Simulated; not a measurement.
## Squeezing and shearing a frame of glassy nearly rigid carbon from 5000 K (123 atoms)

Aim: relax a frame of glassy nearly rigid carbon from 5000 K (123 atoms), then change its volume and shape to read moduli from the stress.

Method: Kohn-Sham DFT, RPBE, PAW (set soft_2), plane waves.

## (1) Set-up

The cell holds 123 atoms: 123 C. Cell: a = 11.085 Å, b = 11.085 Å, c = 11.085 Å, α = 90.0°, β = 90.0°, γ = 90.0°. 123 atoms (123 C) placed at random at 1.8 g/cm³, melted at 6000 K for 10 ps at fixed volume with the LCBOP (Los and Fasolino, Phys. Rev. B 68, 024107 (2003)). Snapshot at the end of a hold of 5 ps at 5000 K and fixed volume.

What the set-up can't give: The network of bonds at the start is that of the classical potential that made the cell, and needn't be the one that DFT or experiment would give. The Brillouin zone is sampled at Γ only.

## (2) Single point at the start

A single point comes first, to see the forces before anything moves.

Contents of input.yaml:

```yaml
crystal:
  lattice:
    - [11.0851, 0.0, 0.0]
    - [0.0, 11.0851, 0.0]
    - [0.0, 0.0, 11.0851]
  atoms:
    - { symbol: C, position: [0.54626, 0.06032, 0.22634] }
    - { symbol: C, position: [0.64165, 0.65839, 0.04983] }
    - { symbol: C, position: [0.3106, 0.36213, 0.41074] }
    - { symbol: C, position: [0.246, 0.06441, 0.99355] }
    - { symbol: C, position: [0.72857, 0.57057, 0.40919] }
    - { symbol: C, position: [0.05018, 0.97834, 0.48064] }
    - { symbol: C, position: [0.72418, 0.28018, 0.37946] }
    - { symbol: C, position: [0.31775, 0.4807, 0.32897] }
    - { symbol: C, position: [0.44977, 0.10529, 0.92083] }
    - { symbol: C, position: [0.88769, 0.51596, 0.59318] }
    - { symbol: C, position: [0.31941, 0.80084, 0.3605] }
    - { symbol: C, position: [0.60002, 0.77674, 0.37792] }
    - { symbol: C, position: [0.01477, 0.32843, 0.47393] }
    - { symbol: C, position: [0.62959, 0.72243, 0.84487] }
    - { symbol: C, position: [0.12952, 0.56928, 0.93503] }
    - { symbol: C, position: [0.90235, 0.98618, 0.92132] }
    - { symbol: C, position: [0.28212, 0.46475, 0.71295] }
    - { symbol: C, position: [0.13125, 0.01013, 0.58275] }
    - { symbol: C, position: [0.74319, 0.73362, 0.77624] }
    - { symbol: C, position: [0.27712, 0.03501, 0.77879] }
    - { symbol: C, position: [0.16311, 0.68902, 0.95076] }
    - { symbol: C, position: [0.10895, 0.56449, 0.36475] }
    - { symbol: C, position: [0.34453, 0.46529, 0.01301] }
    - { symbol: C, position: [0.19999, 0.94337, 0.79197] }
    - { symbol: C, position: [0.49843, 0.56884, 0.68721] }
    - { symbol: C, position: [0.74984, 0.02908, 0.35425] }
    - { symbol: C, position: [0.95637, 0.01175, 0.21059] }
    - { symbol: C, position: [0.43334, 0.14185, 0.13989] }
    - { symbol: C, position: [0.71754, 0.17264, 0.68424] }
    - { symbol: C, position: [0.32348, 0.07111, 0.66326] }
    - { symbol: C, position: [0.01969, 0.34883, 0.32804] }
    - { symbol: C, position: [0.56432, 0.50543, 0.5819] }
    [... 85 atom lines left out ...]
    - { symbol: C, position: [0.96782, 0.80797, 0.18636] }
    - { symbol: C, position: [0.38642, 0.4874, 0.77055] }
    - { symbol: C, position: [0.81112, 0.00685, 0.48147] }
    - { symbol: C, position: [0.13765, 0.90581, 0.68902] }
    - { symbol: C, position: [0.27288, 0.72338, 0.27595] }
    - { symbol: C, position: [0.86295, 0.60532, 0.20933] }
kpoints:
  mp_grid: { grid: [1, 1, 1] }
hamiltonian:
  xc: rpbe
scf:
  occupations: { method: gaussian, width: 0.05 }
output:
  forces: true
```

Launch:

```
> dft run input.yaml --threads 4 --pin off --max-ram 8192MiB --backend cpu --events-out ev --progress --plain --runs-dir out
```

Numbers of over 12 decimals in the logs are rounded to 6 here.

The log of the run:

```text
[...]
Pseudopotentials: kind: paw
Pseudopotential: C, paw, valence charge 4, recommended cutoff 420 eV (normal), C.paw
[... 5 lines on functional and potentials left out ...]
Crystal: 123 atoms, lattice volume = 1362.131 Å³
Basis set: ecut = 420 eV, 26745 PW (Γ), exchange–correlation on 150×150×150 points (8 copies of the dense FFT grid, shifted against one another)
Bands: 369, of which v1, the nominal top of the filled ones, is band 246 counted from 1 (245 counted from 0)
Symmetry: 1 space group operations
Space group: P1 (ITA 1), of the structure as read, at distance tolerance 1.1e-4 Å
k-points: 1
[... 4 lines on functional and potentials left out ...]
Initial density: superposition of atomic densities (neutral atoms: chi_scale 0, normalization atom), corrected by the library's trained network
Initial wavefunctions: pseudopotential atomic-orbital guess
[...]
SCF iter   1: F=—  HF=-30831.116885 eV  |F-HF|=—  |Δ(HF+E_count)|=         —  Δρ=1.65e-2  dr2=5.99e0  ethr=1.77e-3  ⟨swp⟩=5.0  Hψ=1466  notcnv=0  defer=87
preconditioner: auto → LDOS  [metal: Δε(μ)=0.022 eV  Ē_g=12.320 eV  σ=0.050 eV  W_gap=0.24  n_scr=256 (ndim 8)  ℏωp=22.3 eV  f_vac=0.134  D(μ)=45.33/eV (n_scr^D=340)  β→1.0]
[...]
SCF iter  12: F=—  HF=-30830.481873 eV  |F-HF|=—  |Δ(HF+E_count)|=   3.72e-8  Δρ=2.31e-6  dr2=1.07e-7  ethr=1.40e-10  ⟨swp⟩=2.0  Hψ=449  notcnv=0  defer=110
SCF iter  13: F=-30830.481873 eV  HF=-30830.481873 eV  |F-HF|=1.82e-8  |Δ(HF+E_count)|=   2.67e-9  Δρ=1.13e-6  dr2=2.60e-8  ethr=2.03e-11  ⟨swp⟩=3.0  Hψ=851  notcnv=0
SCF 1 converged in 13 iterations: F = -30830.481873 eV  dr2 = 2.60e-8
[...]
SCF converged after 13 iterations
Free energy (F): -30830.481873 eV
Harris-Foulkes:  -30830.481873 eV  (|F-HF|=1.82e-8)
Internal energy: -30830.417916 eV  (E = F + TS)
E sigma→0 (E₀):  -30830.449895 eV
Entropy (-TS):   -0.063956 eV (-0.520 meV/atom)
Fermi energy:    4.525887 eV
--- Per-component energies (eV) ---
[...]
Σ components = -30830.481873   (vs F -30830.481873, Δ=0.00e0)
--- Forces (eV/Å), atoms counted from 1 ---
  atom   1  C     -0.48055961    -0.76772991    -1.77294139
  atom   2  C     -5.55339582    -9.78511928     6.74650400
  atom   3  C     -4.40375845     4.32345287     0.25684833
  atom   4  C     -7.21942476    -3.73334961     3.56215896
[...]
atom 123  C     -0.10149934     2.07785583     0.05919490
  max |Σ_I F_I| component: 8.39e-5 eV/Å
```

The job ended after 22 s (4 threads of Arm Neoverse V1, shared host; peak memory 1.6 GiB).

Reading the cycles: dr2 is the Hartree energy of the density residual (eV), the measure of convergence; HF is the Harris–Foulkes estimate of the energy, which meets the free energy F at convergence.

The r.m.s. force at the start is 3.5 eV/Å.

## (3) Cell and atoms relaxed

The cell is relaxed with the atoms, since the starting lattice needn't suit this functional.

Contents of input.yaml:

```yaml
crystal:
  lattice:
    - [11.0851, 0.0, 0.0]
    - [0.0, 11.0851, 0.0]
    - [0.0, 0.0, 11.0851]
  atoms:
    [... the 123 atom lines of step 2 ...]
kpoints:
  mp_grid: { grid: [1, 1, 1] }
hamiltonian:
  xc: rpbe
scf:
  occupations: { method: gaussian, width: 0.05 }
output:
  forces: true
relax:
  f_tol: 0.05
  max_steps: 150
  cell: {}
```

The log of the run:

```text
[...]
Crystal: 123 atoms, lattice volume = 1362.131 Å³
Basis set: ecut = 420 eV, 26745 PW (Γ), exchange–correlation on 150×150×150 points (8 copies of the dense FFT grid, shifted against one another)
Bands: 369, of which v1, the nominal top of the filled ones, is band 246 counted from 1 (245 counted from 0)
Symmetry: 1 space group operations
[...]
k-points: 1
[...]
SCF iter   1: F=—  HF=-30831.116885 eV  |F-HF|=—  |Δ(HF+E_count)|=         —  Δρ=1.65e-2  dr2=5.99e0  ethr=1.77e-3  ⟨swp⟩=5.0  Hψ=1466  notcnv=0  defer=87
[...]
SCF iter  13: F=-30830.481873 eV  HF=-30830.481873 eV  |F-HF|=1.82e-8  |Δ(HF+E_count)|=   2.64e-9  Δρ=1.13e-6  dr2=2.60e-8  ethr=2.03e-11  ⟨swp⟩=3.0  Hψ=851  notcnv=0
SCF 1 converged in 13 iterations: F = -30830.481873 eV  dr2 = 2.60e-8
[...]
relax step   1: F+E_penalty+E_count = -30830.48187294 eV  Δ(F+E_penalty+E_count) = +0.000e0 eV  max|allowed force component| = 1.557e1 eV/Å  Δτ_max = 0.0000 Å  P = -11.499 GPa  Ω = 1362.131 Å³  (13 SCF iters, dr2 threshold 1.00e-7 eV, accepted)
[... from here on, the SCF cycles and remarks between the steps are left out ...]
relax step   2: F+E_penalty+E_count = -30875.56910510 eV  Δ(F+E_penalty+E_count) = -4.509e1 eV  max|allowed force component| = 7.252e0 eV/Å  Δτ_max = 0.1946 Å  P = -11.112 GPa  Ω = 1309.528 Å³  energy of the carried Pulay correction = +1.280e-1 eV  (11 SCF iters, dr2 threshold 1.23e-5 eV, accepted)
relax step   3: F+E_penalty+E_count = -30907.18798922 eV  Δ(F+E_penalty+E_count) = -3.162e1 eV  max|allowed force component| = 5.341e0 eV/Å  Δτ_max = 0.1945 Å  P = -0.805 GPa  Ω = 1224.114 Å³  energy of the carried Pulay correction = +3.471e-1 eV  (11 SCF iters, dr2 threshold 1.23e-5 eV, accepted)
relax step   4: F+E_penalty+E_count = -30916.39725480 eV  Δ(F+E_penalty+E_count) = -9.209e0 eV  max|allowed force component| = 2.452e0 eV/Å  Δτ_max = 0.1948 Å  P = +1.180 GPa  Ω = 1211.842 Å³  energy of the carried Pulay correction = +3.797e-1 eV  (9 SCF iters, dr2 threshold 1.23e-5 eV, accepted)
relax step   5: F+E_penalty+E_count = -30921.31334770 eV  Δ(F+E_penalty+E_count) = -4.916e0 eV  max|allowed force component| = 2.181e0 eV/Å  Δτ_max = 0.1933 Å  P = -0.770 GPa  Ω = 1223.089 Å³  energy of the carried Pulay correction = +3.498e-1 eV  (8 SCF iters, dr2 threshold 1.23e-5 eV, accepted)
relax step   6: F+E_penalty+E_count = -30924.01890698 eV  Δ(F+E_penalty+E_count) = -2.706e0 eV  max|allowed force component| = 1.872e0 eV/Å  Δτ_max = 0.2000 Å  P = -0.500 GPa  Ω = 1223.944 Å³  energy of the carried Pulay correction = +3.475e-1 eV  (9 SCF iters, dr2 threshold 1.23e-5 eV, accepted)
relax step   7: F+E_penalty+E_count = -30926.25319382 eV  Δ(F+E_penalty+E_count) = -2.234e0 eV  max|allowed force component| = 1.559e0 eV/Å  Δτ_max = 0.1949 Å  P = -0.219 GPa  Ω = 1222.983 Å³  energy of the carried Pulay correction = +3.501e-1 eV  (8 SCF iters, dr2 threshold 1.23e-5 eV, accepted)
relax step   8: F+E_penalty+E_count = -30926.34567746 eV  Δ(F+E_penalty+E_count) = -9.248e-2 eV  max|allowed force component| = 9.239e0 eV/Å  Δτ_max = 0.1961 Å  P = +0.519 GPa  Ω = 1221.649 Å³  energy of the carried Pulay correction = +3.536e-1 eV  (11 SCF iters, dr2 threshold 1.23e-5 eV, accepted)
relax step   9: F+E_penalty+E_count = -30927.92290802 eV  Δ(F+E_penalty+E_count) = -1.577e0 eV  max|allowed force component| = 1.677e0 eV/Å  Δτ_max = 0.1660 Å  P = +0.698 GPa  Ω = 1221.325 Å³  energy of the carried Pulay correction = +3.545e-1 eV  (11 SCF iters, dr2 threshold 1.23e-5 eV, accepted)
relax step  10: F+E_penalty+E_count = -30929.39304582 eV  Δ(F+E_penalty+E_count) = -1.470e0 eV  max|allowed force component| = 2.210e0 eV/Å  Δτ_max = 0.2000 Å  P = -1.040 GPa  Ω = 1231.778 Å³  energy of the carried Pulay correction = +3.268e-1 eV  (11 SCF iters, dr2 threshold 1.23e-5 eV, accepted)
relax step  11: F+E_penalty+E_count = -30930.22256593 eV  Δ(F+E_penalty+E_count) = -8.295e-1 eV  max|allowed force component| = 1.763e0 eV/Å  Δτ_max = 0.1947 Å  P = +0.248 GPa  Ω = 1227.955 Å³  energy of the carried Pulay correction = +3.369e-1 eV  (7 SCF iters, dr2 threshold 1.23e-5 eV, accepted)
relax step  12: F+E_penalty+E_count = -30931.16060503 eV  Δ(F+E_penalty+E_count) = -9.380e-1 eV  max|allowed force component| = 1.422e0 eV/Å  Δτ_max = 0.2000 Å  P = +0.414 GPa  Ω = 1231.233 Å³  energy of the carried Pulay correction = +3.283e-1 eV  (7 SCF iters, dr2 threshold 1.23e-5 eV, accepted)
relax step  13: F+E_penalty+E_count = -30931.92086545 eV  Δ(F+E_penalty+E_count) = -7.603e-1 eV  max|allowed force component| = 1.075e0 eV/Å  Δτ_max = 0.1938 Å  P = -0.093 GPa  Ω = 1237.887 Å³  energy of the carried Pulay correction = +3.108e-1 eV  (8 SCF iters, dr2 threshold 1.23e-5 eV, accepted)
relax step  14: F+E_penalty+E_count = -30931.67796587 eV  Δ(F+E_penalty+E_count) = +2.429e-1 eV  max|allowed force component| = 1.676e0 eV/Å  Δτ_max = 0.2000 Å  P = +0.274 GPa  Ω = 1236.208 Å³  energy of the carried Pulay correction = +3.152e-1 eV  (9 SCF iters, dr2 threshold 1.23e-5 eV, rejected (line search))
[...]
relax step  23: F+E_penalty+E_count = -30932.78091223 eV  Δ(F+E_penalty+E_count) = -4.984e-2 eV  max|allowed force component| = 1.444e0 eV/Å  Δτ_max = 0.2000 Å  P = -0.197 GPa  Ω = 1247.170 Å³  energy of the carried Pulay correction = +2.865e-1 eV  (10 SCF iters, dr2 threshold 1.23e-5 eV, accepted)
relax step  24: F+E_penalty+E_count = -30932.62592802 eV  Δ(F+E_penalty+E_count) = +1.550e-1 eV  max|allowed force component| = 4.838e0 eV/Å  Δτ_max = 0.1942 Å  P = +0.288 GPa  Ω = 1247.369 Å³  energy of the carried Pulay correction = +2.860e-1 eV  (8 SCF iters, dr2 threshold 1.23e-5 eV, rejected (line search))
relax step  25: F+E_penalty+E_count = -30933.06692194 eV  Δ(F+E_penalty+E_count) = -2.860e-1 eV  max|allowed force component| = 9.551e-1 eV/Å  Δτ_max = 0.0946 Å  P = +0.066 GPa  Ω = 1245.692 Å³  energy of the carried Pulay correction = +2.904e-1 eV  (13 SCF iters, accepted)
relax step  26: F+E_penalty+E_count = -30933.09970294 eV  Δ(F+E_penalty+E_count) = -3.278e-2 eV  max|allowed force component| = 3.586e-1 eV/Å  Δτ_max = 0.0700 Å  P = -0.225 GPa  Ω = 1249.122 Å³  energy of the carried Pulay correction = +2.815e-1 eV  (8 SCF iters, dr2 threshold 1.23e-5 eV, accepted)
relax step  27: F+E_penalty+E_count = -30933.15441281 eV  Δ(F+E_penalty+E_count) = -5.471e-2 eV  max|allowed force component| = 2.541e-1 eV/Å  Δτ_max = 0.0648 Å  P = +0.070 GPa  Ω = 1244.933 Å³  energy of the carried Pulay correction = +2.924e-1 eV  (7 SCF iters, dr2 threshold 8.04e-6 eV, accepted)
relax step  28: F+E_penalty+E_count = -30933.16387230 eV  Δ(F+E_penalty+E_count) = -9.459e-3 eV  max|allowed force component| = 8.417e-2 eV/Å  Δτ_max = 0.0164 Å  P = -0.014 GPa  Ω = 1246.111 Å³  energy of the carried Pulay correction = +2.893e-1 eV  (6 SCF iters, dr2 threshold 4.04e-6 eV, accepted)
relax step  29: F+E_penalty+E_count = -30933.16591340 eV  Δ(F+E_penalty+E_count) = -2.041e-3 eV  max|allowed force component| = 5.913e-2 eV/Å  Δτ_max = 0.0067 Å  P = -0.003 GPa  Ω = 1246.064 Å³  energy of the carried Pulay correction = +2.894e-1 eV  (6 SCF iters, dr2 threshold 4.43e-7 eV, accepted)
relax step  30: F+E_penalty+E_count = -30933.16792951 eV  Δ(F+E_penalty+E_count) = -2.016e-3 eV  max|allowed force component| = 5.334e-2 eV/Å  Δτ_max = 0.0142 Å  P = +0.007 GPa  Ω = 1245.967 Å³  energy of the carried Pulay correction = +2.897e-1 eV  (8 SCF iters, dr2 threshold 2.18e-7 eV, accepted)
relax step  31: F+E_penalty+E_count = -30933.16909694 eV  Δ(F+E_penalty+E_count) = -1.167e-3 eV  max|allowed force component| = 3.781e-2 eV/Å  Δτ_max = 0.0156 Å  P = +0.001 GPa  Ω = 1245.887 Å³  energy of the carried Pulay correction = +2.899e-1 eV  (8 SCF iters, dr2 threshold 1.78e-7 eV, accepted)
relax step  32: F+E_penalty+E_count = -30932.98500469 eV  Δ(F+E_penalty+E_count) = +1.841e-1 eV  max|allowed force component| = 3.742e-2 eV/Å  Δτ_max = 0.0000 Å  P = -0.246 GPa  Ω = 1245.887 Å³  stress off target by 3.09e-1 GPa  SCF on the basis re-selected at this cell (its energy is not comparable with the rows above)  (7 SCF iters)
relax step  33: F+E_penalty+E_count = -30932.99605053 eV  Δ(F+E_penalty+E_count) = -1.105e-2 eV  max|allowed force component| = 3.013e-2 eV/Å  Δτ_max = 0.0091 Å  P = +0.197 GPa  Ω = 1242.314 Å³  energy of the carried Pulay correction = +9.580e-3 eV  (7 SCF iters, dr2 threshold 2.39e-7 eV, accepted)
relax step  34: F+E_penalty+E_count = -30932.99409422 eV  Δ(F+E_penalty+E_count) = +1.956e-3 eV  max|allowed force component| = 2.686e-2 eV/Å  Δτ_max = 0.0029 Å  P = +0.014 GPa  Ω = 1243.475 Å³  energy of the carried Pulay correction = +6.506e-3 eV  (6 SCF iters, dr2 threshold 1.56e-7 eV, accepted)
relax step  35: F+E_penalty+E_count = -30932.98928570 eV  Δ(F+E_penalty+E_count) = +4.809e-3 eV  max|allowed force component| = 2.680e-2 eV/Å  Δτ_max = 0.0000 Å  P = +0.009 GPa  Ω = 1243.475 Å³  stress off target by 1.77e-2 GPa  SCF on the basis re-selected at this cell (its energy is not comparable with the rows above)  (6 SCF iters)
[...]
SCF converged after 6 iterations
Free energy (F): -30932.989286 eV
[...]
Internal energy: -30932.981123 eV  (E = F + TS)
E sigma→0 (E₀):  -30932.985205 eV
Entropy (-TS):   -0.008162 eV (-0.066 meV/atom)
Fermi energy:    5.676904 eV
[...]
--- Forces (eV/Å), atoms counted from 1 ---
  atom   1  C     -0.00050747     0.00413642     0.00542027
  atom   2  C      0.00097469     0.00180027    -0.00117157
  atom   3  C     -0.00254058     0.00422835    -0.00329655
  atom   4  C      0.00057246    -0.00256735     0.00164310
  atom   5  C     -0.00108707     0.00311865     0.01249514
  atom   6  C      0.00173090     0.00159372     0.00050553
  atom   7  C      0.00454073     0.00328468     0.00187367
  atom   8  C     -0.00234919     0.00089460     0.00445883
  atom   9  C     -0.00094590    -0.00057378    -0.00126390
  atom  10  C      0.00019846    -0.00243299    -0.00169488
  atom  11  C     -0.00096643     0.00251017    -0.00067556
  atom  12  C      0.00212135     0.00621908     0.00918255
  atom  13  C      0.00308751     0.00274884     0.00075949
  atom  14  C     -0.00210966    -0.00329954    -0.00138715
[...]
atom 122  C      0.00098411    -0.00161473    -0.00013621
  atom 123  C      0.00139797    -0.00463242     0.00149840
  max |Σ_I F_I| component: 4.68e-6 eV/Å
--- Stress (GPa, compression-positive) ---
        0.013862       0.002997       0.004055
        0.002997       0.009770       0.004155
        0.004054       0.004155       0.003975
  P = ⅓ Tr σ = 0.0092 GPa (0.092 kbar)
--- Relaxed structure (33 steps of the walk, 31 accepted, 2 SCFs on fresh bases) ---
  F+E_penalty+E_count = -30932.98928570 eV   max|allowed force component| = 2.680e-2 eV/Å   (the final SCF, on the basis selected at the relaxed cell)
  cell:  # Å, volume = 1243.4753 Å³
    - [10.583751, 0.269350, 0.047290]
    - [0.269350, 10.758075, 0.029364]
    - [0.047290, 0.029364, 10.928263]
  atoms:
    - { symbol: C, position: [0.556745, 0.053150, 0.235011] }
    - { symbol: C, position: [0.632919, 0.608891, 0.033324] }
    - { symbol: C, position: [0.290116, 0.355938, 0.385076] }
    - { symbol: C, position: [0.231186, 0.066196, 0.984693] }
[...]
- { symbol: C, position: [0.862993, 0.610172, 0.210678] }
```

Wall time 9.1 min (4 threads); peak memory 1.6 GiB.

The relaxation converged after 33 steps, with a largest force component of 0.027 eV/Å.

(Part 1 of 4 ends here.)

[Logs are printed without paths, hosts, clocks, repeated set-up lines and the standing remarks that a program may print on its own settings, such as how far it seeks lower states.]

[Hosts, paths, dates, database ids (printed as entryN), source tags and the programs' standing remarks are cut or masked in the printed files.]
